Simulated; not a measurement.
# Levels of theory for the phonons of HfB (Fm-3m), part 3 of 3

Wanted: the same phonon run on HfB (Fm-3m) at several levels of theory.

DFT PBEsol, scalar-relativistic, plane waves, PAW (the session's first sound run).

So far. Step 13 (Phonons at this level, cutoff 1143 eV, level PBE, NC): The highest optical mode at the zone centre (no LO-TO term) is 451.0 cm⁻¹, -18.6 cm⁻¹ against the base run, at a volume +3.0 % from the base. Acoustic zeros apart, the lowest mode solved is real, 120 cm⁻¹. Step 14 (Relaxation at the next level, cutoff 420 eV, level …): The volume is 14.39 Å³/atom, +4.9 % against the base level.

## Step 15: Phonons at this level, cutoff 420 eV, level RPBE, PAW

Level of this step: DFT RPBE, scalar-relativistic, plane waves, PAW.

Phonons at this level's own cell.

Contents of input.yaml:

```yaml
crystal:
  lattice:
    - [0.0, 2.4324802921, 2.4324802921]
    - [2.4324802921, 0.0, 2.4324802921]
    - [2.4324802921, 2.4324802921, 0.0]
  atoms:
    - { symbol: Hf, position: [0.5, 0.5, 0.5] }
    - { symbol: B, position: [0.0, 0.0, 0.0] }
kpoints:
  mp_grid: { grid: [16, 16, 16] }
hamiltonian:
  xc: rpbe
scf:
  occupations: { method: methfessel_paxton, width: 0.15 }
output:
  eigenvalues: true
phonons:
  method: dfpt
  qmesh: [2, 2, 2]
  temperatures: { t_max: 1000, t_step: 50 }
  qpath:
    path:
      - [[0.0, 0.0, 0.0], [0.5, 0.0, 0.5], [0.625, 0.25, 0.625]]
      - [[0.375, 0.375, 0.75], [0.0, 0.0, 0.0], [0.5, 0.5, 0.5], [0.5, 0.25, 0.75], [0.5, 0.0, 0.5]]
    npoints: 10
```

Started as:

```console
dft run input.yaml --threads 4 --pin off --max-ram 7168MiB --backend cpu --events-out ev --progress --plain --runs-dir out
```

Numbers of over 12 decimals in the logs are rounded to 6 here.

Output:

```text
[...]
Crystal: 2 atoms, lattice volume = 28.786 Å³
Basis set: ecut = 420 eV, 537 PW (Γ), exchange–correlation on 48×48×48 points (8 copies of the dense FFT grid, shifted against one another)
Bands: 19, of which v1, the nominal top of the filled ones, is band 15 counted from 1 (14 counted from 0)
Symmetry: 48 space group operations
k-points: 145 of 4096
[...]
k-point 144: bands = [... 11 lower, 11.2039, 15.3517, 15.3517, 15.5230, 21.5389, 21.5389, 23.2730, 23.3992]
[...]
ASR residual: 1.977e-5 → 0.000e0 eV/Å²; symmetrization residual: 5.456e-7 eV/Å²
  ASR residual per site (eV/Å²): 1.80e-5 1.98e-5
  Γ frequencies (cm⁻¹): 0.00 0.00 0.00 442.80 442.80 442.80
--- Phonons (arbitrary-q DFPT): 3 irreducible q on the 2×2×2 mesh ---
[...]
interpolated dispersion: 62 rows × 6 modes
[...]
[key lines of the parts left out:]
SCF converged after 10 iterations
Free energy (F): -15891.626485 eV
Fermi energy:    16.742799 eV
```

It took 36 s on 4 threads of Intel Xeon 6975P-C (Granite Rapids), shared host; peak memory 1.8 GiB; 2.2 min of CPU time.

The highest optical mode at the zone centre (no LO-TO term) is 442.8 cm⁻¹, -26.8 cm⁻¹ against the base run, at a volume +4.9 % from the base. Acoustic zeros apart, the lowest mode solved is real, 119 cm⁻¹.

## Step 16: Side by side

Times are for 4 threads of Intel Xeon 6975P-C (Granite Rapids), shared host. The runs compared:

```tsv
no.	level	highest optical mode at the zone centre (no LO-TO term) (cm⁻¹)	volume per atom (Å³)	time	memory (GiB)
1	PBEsol, PAW	469.6	13.71	36 s	1.8
2	LDA, PAW	474.6	13.38	35 s	1.7
3	PBE, PAW	451.0	14.12	36 s	1.8
4	PBE+D4, PAW	465.8	13.82	35 s	1.8
5	PBE, NC	451.0	14.12	1.9 min	4.6
6	RPBE, PAW	442.8	14.39	36 s	1.8
```

The runs together. The phonon density of states by wavenumber; read off at these points; values in 1/cm⁻¹/cell:

```tsv
wavenumber (cm⁻¹)	PBEsol, PAW	LDA, PAW	PBE, PAW	PBE+D4, PAW	PBE, NC	RPBE, PAW
20.0	2.5e-4	2.3e-4	2.7e-4	2.4e-4	2.7e-4	2.9e-4
40.0	0.00117	0.00111	0.00125	0.00114	0.00126	0.00133
60.0	0.00295	0.00278	0.00317	0.00287	0.00319	0.00340
80.0	0.00613	0.00574	0.00668	0.00596	0.00673	0.00722
100.0	0.0124	0.0115	0.0139	0.0120	0.0140	0.0153
120.0	0.0318	0.0286	0.0378	0.0301	0.0380	0.0432
140.0	0.0678	0.0576	0.102	0.0667	0.102	0.0948
142.5	0.0768	0.0644	0.120	0.0762	0.119	0.0664
147.5	0.119	0.0911	0.0491	0.118	0.0481	0.0343
152.5	0.0533	0.1000	0.0278	0.0534	0.0273	0.0159
160.0	0.0118	0.0244	0.00237	0.0178	0.00223	0
180.0	0	0	0	0	0	0
200.0	0	0	0	0	0	0
220.0	0	0	0	0	0	0
240.0	0	0	0	0	0	0
260.0	0	0	0	0	0	0
280.0	0	0	0	0	0	0
300.0	0	0	0	0	0	0
320.0	0	0	0	0	0	0
340.0	0	0	0	0	0	0
360.0	0	0	0	0	0	0
380.0	0	0	0	0	0	0
400.0	0	0	0	0	0	0
420.0	0	0	0	0	0	0
440.0	0	0	0	0	0	0.0391
452.5	0	0	0.102	0	0.103	0.0745
460.0	0.00717	0	0.0729	0.0169	0.0706	0.0445
467.5	0.114	0.00913	0.0428	0.101	0.0418	0.0318
472.5	0.0901	0.119	0.0341	0.0827	0.0340	0.0308
480.0	0.0476	0.0721	0.0318	0.0460	0.0323	0.0304
500.0	0.0364	0.0396	0.0248	0.0340	0.0235	0.0184
520.0	0.0149	0.0175	0.0106	0.0169	0.0104	0.00822
540.0	0.00807	0.00974	0.00542	0.00869	0.00534	0.00349
560.0	0.00414	0.00554	6.7e-4	0.00459	6.7e-4	-
```

The runs together, line C_V. C_V against temperature; values in J/mol-atom/K:

```tsv
temperature (K)	PBEsol, PAW	LDA, PAW	PBE, PAW	PBE+D4, PAW	PBE, NC	RPBE, PAW
0	0	0	0	0	0	0
50	4.44	4.30	4.66	4.39	4.67	4.82
100	9.88	9.76	10.1	9.85	10.1	10.3
150	13.5	13.4	13.8	13.5	13.8	13.9
200	16.4	16.3	16.7	16.4	16.7	16.9
250	18.6	18.5	18.8	18.5	18.8	19.0
300	20.1	20.0	20.3	20.1	20.3	20.4
350	21.1	21.1	21.3	21.1	21.3	21.4
400	21.9	21.9	22.1	21.9	22.1	22.1
450	22.5	22.4	22.6	22.5	22.6	22.7
500	22.9	22.9	23.0	22.9	23.0	23.1
550	23.2	23.2	23.3	23.2	23.3	23.4
600	23.5	23.5	23.6	23.5	23.6	23.6
650	23.7	23.7	23.8	23.7	23.8	23.8
700	23.9	23.8	23.9	23.9	23.9	23.9
750	24.0	24.0	24.0	24.0	24.0	24.1
800	24.1	24.1	24.1	24.1	24.1	24.2
850	24.2	24.2	24.2	24.2	24.2	24.3
900	24.3	24.3	24.3	24.3	24.3	24.3
950	24.3	24.3	24.4	24.3	24.4	24.4
1000	24.4	24.4	24.4	24.4	24.4	24.4
```

## Step 17: The ladder

All rungs together, with their cost.

Cost is the CPU time of the rung's last relaxation and its phonon run. Ladder, by row:

```tsv
level	volume (Å³/atom)	gap on mesh (eV)	highest optical mode at Γ (cm⁻¹)	lowest solved mode, acoustic zeros apart (cm⁻¹)	highest frequency (cm⁻¹)	zero-point energy (eV/cell)	mean ε∞	core-minutes
PBEsol, PAW	13.71	0	469.6	120.7	575.9	0.1155	–	2.3
LDA, PAW	13.38	0	474.6	121.6	586.7	0.117	–	2.4
PBE, PAW	14.12	0	451	119.9	560.2	0.1124	–	2.5
PBE+D4, PAW	13.82	0	465.8	122.1	578.4	0.1158	–	2.4
PBE, NC	14.12	0	451	119.8	560.3	0.1123	–	8.2
RPBE, PAW	14.39	0	442.8	118.8	549.9	0.1105	–	2.5
```

## Step 18: Results

| Quantity | Value |
| --- | --- |
| highest optical mode at the zone centre (no LO-TO term), PBEsol, PAW | 470 cm⁻¹ |
| highest optical mode at the zone centre (no LO-TO term), LDA, PAW | 475 cm⁻¹ |
| highest optical mode at the zone centre (no LO-TO term), PBE, PAW | 451 cm⁻¹ |
| highest optical mode at the zone centre (no LO-TO term), PBE+D4, PAW | 466 cm⁻¹ |
| highest optical mode at the zone centre (no LO-TO term), PBE, NC | 451 cm⁻¹ |
| highest optical mode at the zone centre (no LO-TO term), RPBE, PAW | 443 cm⁻¹ |

Across the rungs the highest optical mode at the zone centre (no LO-TO term) spans 443 cm⁻¹ (RPBE, PAW) to 475 cm⁻¹ (LDA, PAW), a spread of 6.8 % of the base value, while the cell spans 13.38 (LDA, PAW) to 14.39 Å³/atom (RPBE, PAW). Rung by rung, a larger cell goes with a softer mode, which suggests that volume drives much of the spread. The phonon runs cost from 2.2 min (LDA, PAW) to 7.4 min (PBE, NC) of CPU time. With no gap, or one that is small against the smearing, the frequencies hang on the k mesh and the smearing, most of all near Kohn anomalies. The phonon runs are without spin polarisation, although the cell has an odd electron count. Spin-orbit coupling is left out, which can matter for the heavy elements here. In the phonons the program treats the change of the C6 weights of the dispersion term with coordination only in part. These are harmonic frequencies at zero temperature: anharmonic shifts, linewidths and thermal expansion are left out.

[Logs are printed without paths, hosts, clocks, repeated set-up lines and the standing remarks that a program may print on its own settings, such as how far it seeks lower states.]

[Hosts, paths, dates, database ids (printed as entryN), source tags and the programs' standing remarks are cut or masked in the printed files.]
